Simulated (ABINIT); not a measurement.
NaMgF3 (Pm-3m), treated twice.

```xyz
5
Lattice="3.9508 0.0000 0.0000 0.0000 3.9508 0.0000 0.0000 0.0000 3.9508" Properties=species:S:1:pos:R:3 pbc="T T T"
Na    0.0000    0.0000    0.0000
Mg    1.9754    1.9754    1.9754
F     1.9754    1.9754    0.0000
F     1.9754    0.0000    1.9754
F     0.0000    1.9754    1.9754
```

The cell and positions are those that the Materials Project relaxed with its own functionals (PBE, PBE+U or r2SCAN), kept fixed.

The first (ABINIT, G0W0 on LDA, norm-conserving files, 2×2×2 mesh, 45 bands, screening to 87.1 eV, Godby-Needs plasmon pole) moved the gap on the mesh from 5.65 eV to 10.37 eV.

Question: What gap does the second give (ABINIT, QSGW on LDA, norm-conserving files, 2×2×2 mesh, 45 bands, screening to 87.1 eV, Godby-Needs plasmon pole, carried to self-consistency)?

12.18 eV, that is +1.80 eV from the first. Updating levels and orbitals weakens the screening, and without vertex terms the gap overshoots.

The 2×2×2 mesh is coarse for this cell, which bears on the long-range parts of exchange and screening.

This is the ideal cubic cell; many perovskites, halides above all, are cubic only on average, and local tilts or off-centring can widen the gap.

Wall times in the study that this comes from, which may hold more runs than are used here (ABINIT, LDA, NaMgF3, 5 atoms, k-mesh 2×2×2, cutoff 38 Ha, 45 bands, screening cutoff 3.2 Ha, plasmon pole), on shared hosts:

| run | hardware | runs | wall time |
| --- | --- | --- | --- |
| G0W0 self-energy | 4 MPI ranks of Arm Neoverse V2 | 1 | 3.1 s |
| QSGW self-energy, one cycle | 4 MPI ranks of Arm Neoverse V1 | 9 | 15 to 16 s each |
| QSGW self-energy, one cycle | 4 MPI ranks of Arm Neoverse V2 | 5 | 11 to 12 s each |
| screening, one cycle | 4 MPI ranks of Arm Neoverse V1 | 16 | 3.5 to 4.5 s each |
| screening, one cycle | 4 MPI ranks of Arm Neoverse V2 | 4 | 4 to 4.1 s each |

Each time is that of one step. Some steps read the files of earlier runs, which need not all be listed here.

[Paths, hosts, dates, memory and timing lines, banners, echoed tables and standing remarks are left out of the program output.]

[Logs are printed without paths, hosts, clocks, repeated set-up lines and the standing remarks that a program may print on its own settings, such as how far it seeks lower states.]

[Runs of the session that timed out or met a known fault of the program may be left out.]

[Hosts, paths, dates, database ids (printed as entryN), source tags and the programs' standing remarks are cut or masked in the printed files.]

[G0W0 gaps are taken among the corrected bands and points alone; a level outside them can change the order at an edge.]

[Where the unnamed code stands beside ABINIT at settings called matched, ABINIT's density can come from a denser mesh and the files from another edition; pairs whose starting gaps differed by over 0.03 eV were left out, so agreement reads better than it is.]
